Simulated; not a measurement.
# Gd (P6_3/mmc, 2 atoms in the cell): cost and accuracy of phonon frequencies

Wanted: the same phonon run on Gd (P6_3/mmc, 2 atoms in the cell) at several levels of theory.

Program: an electronic-structure code. Level of theory: DFT PBE, scalar-relativistic, plane waves, norm-conserving pseudopotentials, 4f in core, in the first sound run; inputs show where later runs differ. Results are calculated unless marked as measured.

## Step 1: The structure

The structure is hexagonal, space group P6_3/mmc (No. 194). The conventional cell has a = 3.636 Å, b = 3.636 Å, c = 5.783 Å, α = 90.00°, β = 90.00°, γ = 120.00°. Nearest to Gd lie 12 Gd at 3.57 to 3.64 Å.

## Step 2: Relaxation

Harmonic phonons are second derivatives at a point where the forces vanish, and they are wanted at zero stress, so atoms and cell are relaxed first.

The input, input.yaml:

```yaml
crystal:
  lattice:
    - [3.636, 0.0, 0.0]
    - [-1.818, 3.1488683682, 0.0]
    - [0.0, 0.0, 5.7826]
  atoms:
    - { symbol: Gd, position: [0.3333333333, 0.6666666667, 0.25] }
    - { symbol: Gd, position: [0.6666666667, 0.3333333333, 0.75] }
kpoints:
  mp_grid: { grid: [15, 15, 8] }
hamiltonian:
  xc: pbe
  pseudopotentials:
    kind: nc
    paw: { Gd: "pseudopotentials/pbe/nc/lanthanide_3plus/Gd.nc.paw" }
scf:
  occupations: { method: gaussian, width: 0.1 }
output:
  forces: true
  stress: true
  eigenvalues: true
relax:
  adjacent_minimum: "off"
  f_tol: 0.005
  max_steps: 80
  cell: { stress_tol: 0.05 }
```

The run is started by

```sh
$ dft run input.yaml --threads 8 --pin off --max-ram 16384MiB --backend cpu --events-out ev --progress --plain --runs-dir out
```

Numbers of over 12 decimals in the logs are rounded to 6 here.

What it wrote:

```text
Engine: dft, aarch64-unknown-linux-gnu
Pseudopotentials: kind: nc
Pseudopotential: Gd, nc, valence charge 11, recommended cutoff 707.496042 eV (normal), <dir>
Functional definition: PBE
  parameter kappa = 0.804
  parameter beta = 0.066725
  exchange = pbe_x(kappa = kappa, mu = beta*pi^2/3)
  correlation = pbe_c(beta = beta)
Crystal: 2 atoms, lattice volume = 66.207 Å³
Basis set: ecut = 707.496042 eV, 2815 PW (Γ), exchange–correlation on 64×64×108 points (8 copies of the dense FFT grid, shifted against one another)
Bands: 15, of which v1, the nominal top of the filled ones, is band 11 counted from 1 (10 counted from 0)
Symmetry: 24 space group operations
Space group: P63/mmc (ITA 194), of the structure as read, at distance tolerance 4.0e-5 Å
k-points: 135 of 1800
Non-local potential: Gd, projectors of the file, l = 0: 2, l = 1: 2, l = 2: 2, l = 3: 1
Initial density: superposition of atomic densities (chi_scale 0.1, normalization cell)
Initial wavefunctions: pseudopotential atomic-orbital guess
Functional: x = pbe(κ = 0.804, μ = 0.219515), c = pbe(β = 0.066725)
SCF iter   1: F=—  HF=-2264.209759 eV  |F-HF|=—  |Δ(HF+E_count)|=         —  Δρ=1.03e-2  dr2=1.03e-1  ethr=3.10e-3  ⟨swp⟩=6.6  Hψ=12913  notcnv=0
preconditioner: auto → Kerker (q_TF=auto, 2.271 Å⁻¹)  [metal: Δε(μ)=0.010 eV  Ē_g=2.632 eV  σ=0.100 eV  W_gap=0.06  n_scr=10 (ndim 8)  ℏωp=11.2 eV  f_vac=0.000  D(μ)=3.76/eV (n_scr^D=34)]
SCF iter   2: F=—  HF=-2264.194089 eV  |F-HF|=—  |Δ(HF+E_count)|=   1.57e-2  Δρ=6.77e-3  dr2=4.56e-2  ethr=4.68e-4  ⟨swp⟩=2.0  Hψ=3842  notcnv=0  defer=11
SCF iter   3: F=—  HF=-2264.185308 eV  |F-HF|=—  |Δ(HF+E_count)|=   8.78e-3  Δρ=1.15e-3  dr2=5.55e-4  ethr=2.07e-4  ⟨swp⟩=2.4  Hψ=3849  notcnv=0  defer=11
SCF iter   4: F=—  HF=-2264.185116 eV  |F-HF|=—  |Δ(HF+E_count)|=   1.92e-4  Δρ=2.78e-4  dr2=5.45e-5  ethr=2.52e-6  ⟨swp⟩=2.3  Hψ=3594  notcnv=0  defer=11
SCF iter   5: F=—  HF=-2264.185096 eV  |F-HF|=—  |Δ(HF+E_count)|=   2.05e-5  Δρ=3.40e-5  dr2=6.00e-7  ethr=2.48e-7  ⟨swp⟩=2.2  Hψ=3446  notcnv=0  defer=11
SCF iter   6: F=-2264.185096 eV  HF=-2264.185096 eV  |F-HF|=1.82e-10  |Δ(HF+E_count)|=   7.27e-8  Δρ=4.62e-6  dr2=1.27e-8  ethr=4.55e-10  ⟨swp⟩=8.2  Hψ=12280  notcnv=0
SCF 1 converged in 6 iterations: F = -2264.185096 eV  dr2 = 1.27e-8
relax step   1: F+E_penalty+E_count = -2264.18509563 eV  Δ(F+E_penalty+E_count) = +0.000e0 eV  max|allowed force component| = 1.214e-17 eV/Å  Δτ_max = 0.0000 Å  P = -0.508 GPa  Ω = 66.207 Å³  (6 SCF iters, dr2 threshold 1.00e-7 eV, accepted)
Crystal: 2 atoms, lattice volume = 65.349 Å³
Basis set: ecut = 707.496042 eV, 2791 PW (Γ), exchange–correlation on 64×64×108 points (8 copies of the dense FFT grid, shifted against one another)
Initial density: handed on by an earlier stage of this run
Initial wavefunctions: those handed on with the density
iter 1 solved again at ethr=1.34e-7 eV; its pass at ethr=3.10e-3 eV (dr2=2.94e-5 eV) is discarded
SCF iter   1: F=—  HF=-2264.187266 eV  |F-HF|=—  |Δ(HF+E_count)|=         —  Δρ=3.21e-4  dr2=4.94e-5  ethr=1.34e-7  ⟨swp⟩=3.5  Hψ=21419  notcnv=0
preconditioner: auto → Kerker (q_TF=auto, 2.276 Å⁻¹)  [metal: Δε(μ)=0.005 eV  Ē_g=2.623 eV  σ=0.100 eV  W_gap=0.03  n_scr=10 (ndim 8)  ℏωp=11.3 eV  f_vac=0.000  D(μ)=3.73/eV (n_scr^D=34)]
SCF iter   2: F=—  HF=-2264.187262 eV  |F-HF|=—  |Δ(HF+E_count)|=   3.81e-6  Δρ=1.86e-4  dr2=1.83e-5  ethr=1.34e-7  ⟨swp⟩=1.2  Hψ=2113  notcnv=0
SCF iter   3: F=-2264.187261 eV  HF=-2264.187261 eV  |F-HF|=1.80e-8  |Δ(HF+E_count)|=   1.46e-6  Δρ=1.65e-5  dr2=1.58e-7  ethr=9.09e-10  ⟨swp⟩=6.5  Hψ=13846  notcnv=0
SCF 2 converged in 3 iterations: F = -2264.187261 eV  dr2 = 1.58e-7
relax step   2: F+E_penalty+E_count = -2264.18726070 eV  Δ(F+E_penalty+E_count) = -2.165e-3 eV  max|allowed force component| = 1.330e-17 eV/Å  Δτ_max = 0.0000 Å  P = +0.006 GPa  Ω = 65.349 Å³  energy of the carried Pulay correction = +3.172e-6 eV  (3 SCF iters, dr2 threshold 2.00e-7 eV, accepted)
Crystal: 2 atoms, lattice volume = 65.334 Å³
Basis set: ecut = 707.496042 eV, 2779 PW (Γ), exchange–correlation on 64×64×108 points (8 copies of the dense FFT grid, shifted against one another)
iter 1 solved again at ethr=4.58e-8 eV; its pass at ethr=3.10e-3 eV (dr2=1.01e-5 eV) is discarded
SCF iter   1: F=—  HF=-2264.187382 eV  |F-HF|=—  |Δ(HF+E_count)|=         —  Δρ=1.07e-4  dr2=6.78e-6  ethr=4.58e-8  ⟨swp⟩=4.2  Hψ=19958  notcnv=0
preconditioner: auto → Kerker (q_TF=auto, 2.276 Å⁻¹)  [metal: Δε(μ)=0.005 eV  Ē_g=2.624 eV  σ=0.100 eV  W_gap=0.03  n_scr=10 (ndim 8)  ℏωp=11.3 eV  f_vac=0.000  D(μ)=3.71/eV (n_scr^D=34)]
SCF iter   2: F=—  HF=-2264.187382 eV  |F-HF|=—  |Δ(HF+E_count)|=   3.88e-7  Δρ=6.60e-5  dr2=2.80e-6  ethr=3.08e-8  ⟨swp⟩=1.0  Hψ=2025  notcnv=0
SCF iter   3: F=-2264.187381 eV  HF=-2264.187381 eV  |F-HF|=5.04e-9  |Δ(HF+E_count)|=   2.60e-7  Δρ=5.58e-6  dr2=9.33e-9  ethr=2.01e-10  ⟨swp⟩=6.8  Hψ=12301  notcnv=0
SCF 3 converged in 3 iterations: F = -2264.187381 eV  dr2 = 9.33e-9
relax step   3: F+E_penalty+E_count = -2264.18738127 eV  Δ(F+E_penalty+E_count) = -1.206e-4 eV  max|allowed force component| = 1.156e-17 eV/Å  Δτ_max = 0.0000 Å  P = +0.028 GPa  Ω = 65.334 Å³  energy of the carried Pulay correction = +3.209e-6 eV  (3 SCF iters, dr2 threshold 4.41e-8 eV, accepted)
[...]
relax step   4: F+E_penalty+E_count = -2264.18740077 eV  Δ(F+E_penalty+E_count) = -1.951e-5 eV  max|allowed force component| = 1.156e-17 eV/Å  Δτ_max = 0.0000 Å  P = +0.004 GPa  Ω = 65.387 Å³  energy of the carried Pulay correction = +3.000e-6 eV  (3 SCF iters, dr2 threshold 6.27e-9 eV, accepted)
Basis set: ecut = 707.496042 eV, 2803 PW (Γ), exchange–correlation on 64×64×100 points (8 copies of the dense FFT grid, shifted against one another)
Initial wavefunctions: pseudopotential atomic-orbital guess (no wavefunctions were taken with the density)
iter 1 solved again at ethr=1.21e-9 eV; its pass at ethr=3.10e-3 eV (dr2=2.66e-7 eV) is discarded
SCF iter   1: F=—  HF=-2264.187398 eV  |F-HF|=—  |Δ(HF+E_count)|=         —  Δρ=2.89e-6  dr2=2.99e-9  ethr=1.21e-9  ⟨swp⟩=6.0  Hψ=23020  notcnv=0
SCF iter   2: F=—  HF=-2264.187399 eV  |F-HF|=—  |Δ(HF+E_count)|=   4.84e-7  Δρ=1.72e-6  dr2=1.24e-9  ethr=1.36e-11  ⟨swp⟩=2.3  Hψ=3144  notcnv=0
SCF iter   3: F=—  HF=-2264.187399 eV  |F-HF|=—  |Δ(HF+E_count)|=  8.10e-10  Δρ=2.37e-7  dr2=3.70e-11  ethr=5.62e-12  ⟨swp⟩=2.4  Hψ=3386  notcnv=0
SCF iter   4: F=-2264.187399 eV  HF=-2264.187399 eV  |F-HF|=4.55e-13  |Δ(HF+E_count)|=  2.27e-12  Δρ=2.62e-8  dr2=2.91e-13  ethr=1.00e-12  ⟨swp⟩=8.4  Hψ=12258  notcnv=0
SCF 5 converged in 4 iterations: F = -2264.187399 eV  dr2 = 2.91e-13
relax step   5: F+E_penalty+E_count = -2264.18739859 eV  Δ(F+E_penalty+E_count) = +2.178e-6 eV  max|allowed force component| = 2.082e-17 eV/Å  Δτ_max = 0.0000 Å  P = +0.004 GPa  Ω = 65.387 Å³  stress off target by 4.00e-3 GPa  SCF on the basis re-selected at this cell (its energy is not comparable with the rows above)  (4 SCF iters)
basis re-selected at this cell: Δ(F+E_penalty+E_count) = +2.178e-6 eV, ΔP = +0.000 GPa vs the last step (what re-selecting the basis moved, of the pressure what is left beyond the Pulay correction that the steps carried, after the strain that the cell walked since its last selection, with what the two solves' SCF thresholds leave and, on support functions, any second-order correction that the steps lacked; it is no measure of the basis error at this ecutwfc). The dense FFT grid was sized anew with the basis: this SCF ran on 32×32×50 points, the steps before it on 32×32×54, so part of this shift can come from that change (see relax.cell in the input reference). [rest of the remark cut]
SCF converged after 4 iterations
Free energy (F): -2264.187399 eV
Harris-Foulkes:  -2264.187399 eV  (|F-HF|=4.55e-13)
Internal energy: -2264.168920 eV  (E = F + TS)
E sigma→0 (E₀):  -2264.178159 eV
Entropy (-TS):   -0.018479 eV (-9.239 meV/atom)
Fermi energy:    10.385554 eV
--- Per-component energies (eV) ---
  E_band       = -218.628504
  E_kinetic    = 546.222244
  E_local      = -1052.393986  (includes V_loc(G=0)·N_el)
  E_nonlocal   = 79.022553
  E_hartree    = 297.290731
  E_xc         = -560.891781
  E_vxc        = -386.060766  (∫ρ·V_xc dr)
  E_ewald      = -1573.418680
  E_smearing   = -0.018479  (= −TS)
  E_closure    = 0.000000  (closes the sum)
  Σ components = -2264.187399   (vs F -2264.187399, Δ=0.00e0)
--- Forces (eV/Å), atoms counted from 1 ---
  atom   1  Gd     0.00000000    -0.00000000     0.00000000
  atom   2  Gd    -0.00000000     0.00000000     0.00000000
  max |Σ_I F_I| component: 4.63e-18 eV/Å
--- Stress (GPa, compression-positive) ---
        0.003709      -0.000000       0.000000
        0.000000       0.003709       0.000000
        0.000000       0.000000       0.004000
  P = ⅓ Tr σ = 0.0038 GPa (0.038 kbar)
--- Band table (eV; the first three rows and the last of 135) ---
  k-point 0: bands = [... 7 lower, -11.1213, 5.6397, 8.2763, 11.9029, 12.0447, 12.0447, 12.3757, 12.7375]
  k-point 1: bands = [... 7 lower, -11.1554, 5.7558, 8.2433, 11.7205, 11.9764, 11.9764, 12.2677, 12.6355]
  k-point 2: bands = [... 7 lower, -11.1888, 6.0896, 8.0945, 11.3716, 11.8789, 11.8789, 11.9802, 12.3990]
  k-point 134: bands = [... 7 lower, -11.2642, 9.7987, 9.7987, 10.0138, 10.0138, 11.0238, 11.0238, 13.1912]
--- Relaxed structure (4 steps of the walk, 4 accepted, 1 SCFs on fresh bases) ---
  F+E_penalty+E_count = -2264.18739859 eV   max|allowed force component| = 2.082e-17 eV/Å   (the final SCF, on the basis selected at the relaxed cell)
  cell:  # Å, volume = 65.3871 Å³
    - [3.635712, 0.0, 0.0]
    - [-1.817856, 3.148619, 0.0]
    - [0.0, 0.0, 5.711926]
  atoms:
    - { symbol: Gd, position: [0.333333, 0.666667, 0.25] }
    - { symbol: Gd, position: [0.666667, 0.333333, 0.75] }
```

It took 9 s on 8 threads of Arm Neoverse V2, shared host; peak memory 0.56 GiB.

The files freeze the 4f shell of Gd into the core, so its moment is left out.

The steps of the relaxation:

```csv
step,energy less that of the first step (eV),largest force component (eV/Å),pressure (GPa),volume (Å³)
1,0.0000,0.0000,-0.51,66.21
2,-0.0022,0.0000,0.01,65.35
3,-0.0023,0.0000,0.03,65.33
4,-0.0023,0.0000,0.00,65.39
5*,-0.0023,0.0000,0.00,65.39
```

Relaxation steps marked * repeat the geometry before them on a plane-wave basis chosen anew for their cell, so energy and pressure can jump there.

The run keeps the 24 symmetry operations that it works with, so distortions that break them were not tested.

```
conventional cell, symmetrised  before  after  change
                         a (Å)   3.636  3.636  -0.0 %
                         b (Å)   3.636  3.636  -0.0 %
                         c (Å)   5.783  5.712  -1.2 %
              volume (Å³/atom)   33.10  32.69  -1.2 %
```

The relaxed structure:

```xyz
2
Lattice="3.6357 0.0000 0.0000 -1.8179 3.1486 0.0000 0.0000 0.0000 5.7119" Properties=species:S:1:pos:R:3 pbc="T T T"
Gd    0.0000    2.0991    1.4280
Gd    1.8179    1.0495    4.2839
```

This step gave:

```yaml
pressure: 0.003806 GPa
volume_per_atom: 32.69 Å³
gap_on_the_k_mesh: 0 eV
```

In this step the volume went from 33.10 to 32.69 Å³/atom.

## Step 3: Tight relaxation

Phonons need a cell at rest on their own settings, so the relaxation is repeated with tight tolerances on forces and stress on the k mesh and occupations of the first response run.

input.yaml, the sections that differ from step 2:

```yaml
crystal:
  lattice:
    - [3.635711774, 0.0, 0.0]
    - [-1.817855887, 3.1486187571, 0.0]
    - [0.0, 0.0, 5.7119259279]
  atoms:
    - { symbol: Gd, position: [0.3333333333, 0.6666666667, 0.25] }
    - { symbol: Gd, position: [0.6666666667, 0.3333333333, 0.75] }
scf:
  occupations: { method: methfessel_paxton, width: 0.2 }
relax:
  adjacent_minimum: "off"
  f_tol: 0.001
  max_steps: 60
  cell: { stress_tol: 0.01 }
# kpoints, hamiltonian, output: as in step 2
```

What it wrote:

```text
[...]
Crystal: 2 atoms, lattice volume = 65.387 Å³
Basis set: ecut = 707.496042 eV, 2803 PW (Γ), exchange–correlation on 64×64×100 points (8 copies of the dense FFT grid, shifted against one another)
Bands: 15, of which v1, the nominal top of the filled ones, is band 11 counted from 1 (10 counted from 0)
Symmetry: 24 space group operations
[...]
k-points: 135 of 1800
[...]
k-point 134: bands = [... 7 lower, -11.2542, 9.8070, 9.8070, 10.0224, 10.0224, 11.0339, 11.0339, 13.1989]
--- Relaxed structure (3 steps of the walk, 3 accepted, 1 SCFs on fresh bases) ---
[...]
cell:  # Å, volume = 65.3424 Å³
    - [3.633740, 0.0, 0.0]
    - [-1.816870, 3.146911, 0.0]
    - [0.0, 0.0, 5.714213]
  atoms:
    - { symbol: Gd, position: [0.333333, 0.666667, 0.25] }
    - { symbol: Gd, position: [0.666667, 0.333333, 0.75] }
[key lines of the parts left out:]
SCF converged after 4 iterations
Free energy (F): -2264.178438 eV
Fermi energy:    10.390934 eV
P = ⅓ Tr σ = -0.0001 GPa (-0.001 kbar)
```

It took 6.7 s on 8 threads; peak memory 0.55 GiB.

Little changed from the start: no atom moved by 0.005 Å and no cell edge by 0.1 %.

Numbers from this step:

```yaml
pressure: -1.09e-4 GPa
volume_per_atom: 32.67 Å³
```

The forces vanish by symmetry and the pressure is 0.000 GPa, within the tolerances set. The cell now holds 32.67 Å³/atom.

## Step 4: Phonons at this level, level PBE, NC, 4f in core

Phonons at the base level, against which the other rungs are read.

input.yaml, the sections that differ from step 3:

```yaml
crystal:
  lattice:
    - [3.6337403537, 0.0, 0.0]
    - [-1.8168701768, 3.146911457, 0.0]
    - [0.0, 0.0, 5.714212718]
  atoms:
    - { symbol: Gd, position: [0.3333333333, 0.6666666667, 0.25] }
    - { symbol: Gd, position: [0.6666666667, 0.3333333333, 0.75] }
output:
  eigenvalues: true
phonons:
  method: dfpt
# kpoints, hamiltonian, scf: as in step 3
# relax: removed
```

What it wrote:

```text
zone centre: on kpoints.mp_grid the ground state, and the responses unless they are solved on pairs of k-points, stand on 320 of the mesh's 1800 k-points, reduced under 4 symmetry operations, with k and −k counted as one. Each operation leaves every solved displacement unchanged or reverses it
[...]
Crystal: 2 atoms, lattice volume = 65.342 Å³
Basis set: ecut = 707.496042 eV, 2779 PW (Γ), exchange–correlation on 64×64×100 points (8 copies of the dense FFT grid, shifted against one another)
Bands: 15, of which v1, the nominal top of the filled ones, is band 11 counted from 1 (10 counted from 0)
Symmetry: 24 space group operations
k-points: 320 of 1800 (irreducible under 4 space group operations, time reversal used)
[...]
SCF iter   1: F=—  HF=-2264.203695 eV  |F-HF|=—  |Δ(HF+E_count)|=         —  Δρ=1.05e-2  dr2=1.03e-1  ethr=3.10e-3  ⟨swp⟩=6.3  Hψ=29518  notcnv=0
[...]
SCF iter   8: F=-2264.178438 eV  HF=-2264.178438 eV  |F-HF|=0.00e0  |Δ(HF+E_count)|=  3.64e-12  S|Δr|=    0.00e0  Δρ=1.16e-7  dr2=8.27e-12  ethr=1.00e-12  ⟨swp⟩=10.0  Hψ=35076  notcnv=0
SCF 1 converged in 8 iterations: F = -2264.178438 eV  dr2 = 8.27e-12
  Residual-converged pass: ⟨swp⟩=1.0  Hψ=6096  notcnv=0  max |occ|·‖R‖ = 7.1e-9 eV (tolerance 1.0e-8 eV)  dr2=8.27e-12  max |Δocc| = 2.8e-12
DFPT response loops at Γ: preconditioner auto → Kerker (q_TF=auto, 2.276 Å⁻¹) (partly filled bands, converged f_vac=0.000); β = 1.00, the filter's whole step (`scf.mixing.beta` (0.50) is not read by the response loops under this deck's `scf.mixing.preconditioner`; to damp them name `kerker` or `kerker_dos`, under which they read `scf.mixing.beta`, and type it under 1.00, their step now; both keys bind the ground state too); Broyden in place of MSR1
SCF converged after 8 iterations
[...]
Free energy (F): -2264.178438 eV
[...]
Internal energy: -2264.176657 eV  (E = F + TS)
E sigma→0 (E₀):  -2264.177993 eV
Entropy (-TS):   -0.001780 eV (-0.890 meV/atom)
Fermi energy:    10.390934 eV
[...]
--- Band table (eV; the first three rows and the last of 320) ---
  k-point 0: bands = [... 7 lower, -11.1110, 5.6471, 8.2826, 11.9075, 12.0554, 12.0554, 12.3777, 12.7468]
  k-point 1: bands = [... 7 lower, -11.1451, 5.7631, 8.2494, 11.7257, 11.9878, 11.9878, 12.2698, 12.6453]
  k-point 2: bands = [... 7 lower, -11.1776, 6.0966, 8.1004, 11.3775, 11.8909, 11.8909, 11.9831, 12.4098]
  k-point 319: bands = [... 7 lower, -11.2704, 8.9807, 8.9807, 10.5451, 10.5451, 11.1681, 11.1681, 12.9445]
--- Phonons (Γ-DFPT): 2 representative perturbations + reference, on 320 of 1800 k-points (Σ response iterations 6) ---
  k mesh reduced under 4 symmetry operations, with k and −k counted as one. Each operation leaves every solved displacement unchanged or reverses it
  ASR residual: 1.746e-4 → 0.000e0 eV/Å²; symmetrization residual: 1.380e-10 eV/Å²
  ASR residual per site (eV/Å²): 1.75e-4 1.75e-4
  Γ frequencies (cm⁻¹): 0.00 0.00 0.00 59.40 59.40 95.79
  non-analytic LO–TO correction: not included (Born effective charges unavailable; polar crystals: no LO–TO splitting at Γ)
```

Elapsed: 16 s, on 8 threads; peak memory 2.1 GiB.

Reading the cycles: dr2 is the Hartree energy of the density residual (eV), the measure of convergence; HF is the Harris–Foulkes estimate of the energy, which meets the free energy F at convergence.

Numbers from this step:

```yaml
sum_rule_residual_before_enforcement: 1.75e-4 eV/Å²
point_group: 6/mmm
highest_optical_mode_at_the_zone_centre_no_lo_to_term: 95.79 cm⁻¹
lowest_optical_zone_centre_mode: 59.4 cm⁻¹
```

Patterns of degenerate modes are one choice out of their space. Modes at Γ:

| mode | frequency (cm⁻¹) | symmetry |
| --- | --- | --- |
| 1 | 0.0 | acoustic |
| 2 | 0.0 | acoustic |
| 3 | 0.0 | acoustic |
| 4 | 59.4 | E2g |
| 5 | 59.4 | E2g |
| 6 | 95.8 | B1g |

Displacements in mode 5 (59.4 cm⁻¹), the largest set to 1:
```
Gd1  0.00  1.00  0.00
Gd2  0.00 -1.00  0.00
```

Displacements in mode 6 (95.8 cm⁻¹), the largest set to 1:
```
Gd1  0.00  0.00  1.00
Gd2  0.00  0.00 -1.00
```

Acoustic zeros apart, the lowest mode solved is real, 59.4 cm⁻¹.

[end of part 1 of 2]

[Logs are printed without paths, hosts, clocks, repeated set-up lines and the standing remarks that a program may print on its own settings, such as how far it seeks lower states.]

[Hosts, paths, dates, database ids (printed as entryN), source tags and the programs' standing remarks are cut or masked in the printed files.]
